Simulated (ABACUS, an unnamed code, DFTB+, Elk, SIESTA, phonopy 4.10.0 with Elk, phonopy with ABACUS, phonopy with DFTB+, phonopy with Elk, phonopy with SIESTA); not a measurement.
# Li2O (Fm-3m): zone-centre modes from displaced atoms, part 2 of 2

Wanted: relaxed cell and Γ modes of Li2O (Fm-3m), from more than one program.

ABACUS 3.10.1; DFT PBE, scalar-relativistic, plane waves, PseudoDojo norm-conserving pseudopotentials (first level; the others are named where they enter).

So far, highest optical zone-centre mode (no LO-TO term) (cm⁻¹): step 5 (force constants by phonopy, ABACUS PBE (own cell)) 522; step 8 (from forces to phonons, SIESTA PBE SZP (own cell)) 527.

### Step 10. Displaced cells, Elk PBE

An all-electron basis needs no pseudopotential; its forces carry a basis error. Each shift is made both ways, which removes forces left at rest.

This step: DFT PBE, all-electron LAPW, scalar-relativistic valence (Elk 11.2.3 (patched)).

forces.py reads:

```python
import os
import numpy as np
from ase.io import read, write
from ase.calculators.elk import ELK, ElkProfile
from glob import glob

def calculator(label):
    return ELK(profile=ElkProfile(command='elk', sppath=os.path.abspath('species') + '/'), directory=label, tasks=[0], xctype=20, ngridk=np.array((8, 8, 8)),
               rgkmax=8.0, gmaxvr=14.0, lmaxo=8, lmaxapw=10, stype=3, swidth=0.00037, epspot=1e-8, epsengy=1e-6, maxscl=200, mixtype=3, nempty=6)

forces = []
for name in sorted(glob('POSCAR-*')):
    atoms = read(name, format='vasp')
    atoms.calc = calculator(name.replace('POSCAR', 'disp'))
    forces.append(atoms.get_forces())
    print(name, 'energy', round(atoms.get_potential_energy(), 6), 'eV  largest force', round(float(abs(forces[-1]).max()), 5), 'eV/A', flush=True)
np.save('forces.npy', np.array(forces))
```

POSCAR reads:

```
Li O 
 1.0000000000000000
    -2.3111184999999992    0.0000000000000000    2.3111184999999992
     0.0000000000000000    2.3111184999999996    2.3111184999999992
    -2.3111184999999992    2.3111184999999996    0.0000000000000000
 Li  O  
   2   1
Direct
  0.7500000000000000  0.7500000000000000  0.7500000000000000
  0.2500000000000000  0.2500000000000000  0.2500000000000000
 -0.0000000000000000  0.0000000000000000 -0.0000000000000000
```

displace.py reads:

```python
import phonopy
from phonopy.interface.calculator import read_crystal_structure, write_supercells_with_displacements

cell, info = read_crystal_structure('POSCAR', interface_mode='vasp')
ph = phonopy.Phonopy(cell, supercell_matrix=[1, 1, 1], primitive_matrix='P')
ph.generate_displacements(distance=0.03, is_plusminus=True)
write_supercells_with_displacements('vasp', ph.supercell, ph.supercells_with_displacements)
ph.save('phonopy_disp.yaml')
print(len(ph.supercells_with_displacements), 'displaced supercells of', len(ph.supercell), 'atoms')
```

Run with:

```sh
$ python displace.py
$ OMP_NUM_THREADS=2 python forces.py
```

Worked out from the results:

- net force left over, by displaced cell: 0, 0, 0, 0 eV/Å

The largest force components lie between 0.10 and 0.11 eV/Å.

### Step 11. From forces to phonons, Elk PBE

phonons.py reads:

```python
import numpy as np
import phonopy

ph = phonopy.load('phonopy_disp.yaml', produce_fc=False, is_nac=False)
f = np.load('forces.npy')
ph.forces = f - f.mean(axis=1, keepdims=True)
ph.produce_force_constants()
ph.symmetrize_force_constants()
ph.run_qpoints([[0, 0, 0]])
print('THz', np.round(ph.qpoints.frequencies[0], 3))
ph.set_irreps([0, 0, 0], degeneracy_tolerance=0.05)
ph.show_irreps()
```

Run with:

```sh
$ python phonons.py
```

Numbers from this step:

```
highest optical zone-centre mode (no LO-TO term) : 526.9 cm⁻¹
lowest optical zone-centre mode                  : 436.2 cm⁻¹
```

No LO-TO term; unit eigenvectors of the mass-weighted matrix. Modes at Γ, with each element's share of the kinetic energy:

```
mode  frequency (cm⁻¹)  symmetry  Li %  O %
   1               0.0       T1u    46   54
   2               0.0       T1u    46   54
   3               0.0       T1u    46   54
   4             436.2       T1u    54   46
   5             436.2       T1u    54   46
   6             436.2       T1u    54   46
   7             526.9       T2g   100    0
   8             526.9       T2g   100    0
   9             526.9       T2g   100    0
```

The highest optical mode goes from 522 cm⁻¹ in the first level to 527 cm⁻¹ in the same cell.

### Step 12. Side by side: ABACUS PBE PseudoDojo 72 (own cell) and Elk PBE

Numbers from this step:

* root-mean-square difference: 7.97 cm⁻¹
* largest difference: 9.99 cm⁻¹

Optical modes, paired by symmetry label. Frequencies side by side, by row:

```
q (reciprocal lattice)  mode  ABACUS PBE PseudoDojo 72 (own cell) (cm⁻¹)  Elk PBE (cm⁻¹)
                 0 0 0     4                                       426.2           436.2
                 0 0 0     5                                       426.2           436.2
                 0 0 0     6                                       426.2           436.2
                 0 0 0     7                                       521.6           526.9
                 0 0 0     8                                       521.6           526.9
                 0 0 0     9                                       521.6           526.9
```

The largest difference on the solved modes is 10.0 cm⁻¹, 1.9 % of the first level's highest frequency, on a mode that goes from 426 to 436 cm⁻¹.

### Step 13. All levels side by side

Results are set side by side.

Optical modes at the zone centre, no LO-TO term. Levels:

```
                              level  volume (Å³/atom)  highest (cm⁻¹)  median (cm⁻¹)  lowest optical (cm⁻¹)  imaginary modes
ABACUS PBE PseudoDojo 72 (own cell)              8.23           521.6          473.9                  426.2                0
          SIESTA PBE SZP (own cell)             8.324           527.4          467.6                  407.7                0
                            Elk PBE              8.23           526.9          481.5                  436.2                0
```

The highest mode spans 521.6 to 527.4 cm⁻¹ over the rows.

### Step 14. Summary of results

```yaml
space_group_after_relaxation: Fm-3m
highest_and_lowest_optical_mode_abacus_pbe_pseudodojo_72_own_cell: 522 and 426 cm⁻¹
highest_and_lowest_optical_mode_siesta_pbe_szp_own_cell: 527 and 408 cm⁻¹
highest_and_lowest_optical_mode_elk_pbe: 527 and 436 cm⁻¹
highest_optical_zone_centre_mode_no_lo_to_term_first_level: 521.6 cm⁻¹
```

**Reading.** With ABACUS PBE the optical modes of Li2O at the zone centre run from 426 to 522 cm⁻¹, so it is stable at Γ. Without the LO-TO term the highest polar mode is the transverse one. In the first level's cell, Elk PBE misses ABACUS PBE PseudoDojo 72 by 1.5 % of its highest frequency (root mean square). Each in its own relaxed cell, SIESTA PBE SZP misses ABACUS PBE PseudoDojo 72 by 2.6 % of its highest frequency (root mean square). SIESTA PBE SZP (own cell) and Elk PBE stand 3.9 % apart by the same measure. Elk is the one all-electron program here; ABACUS PBE PseudoDojo 72 (own cell) comes nearest to it, within 1.5 %. Run on this crystal but set aside and not shown: DFTB+ GFN1-xTB (far from the first level; it missed the first level by 141 % in the root mean square). No row of the table has an imaginary mode at the zone centre; other wavevectors were not solved. No LO-TO term was added to the displaced-cell results, so polar modes near Γ lack their splitting. These are harmonic frequencies at zero temperature: anharmonic shifts and linewidths and thermal expansion are left out.

[Host names and launcher messages were left out of these logs when they were recorded.]

[Logs are printed without paths, hosts, clocks, repeated set-up lines and the standing remarks that a program may print on its own settings, such as how far it seeks lower states.]

[Hosts, paths, dates, database ids (printed as entryN), source tags and the programs' standing remarks are cut or masked in the printed files.]
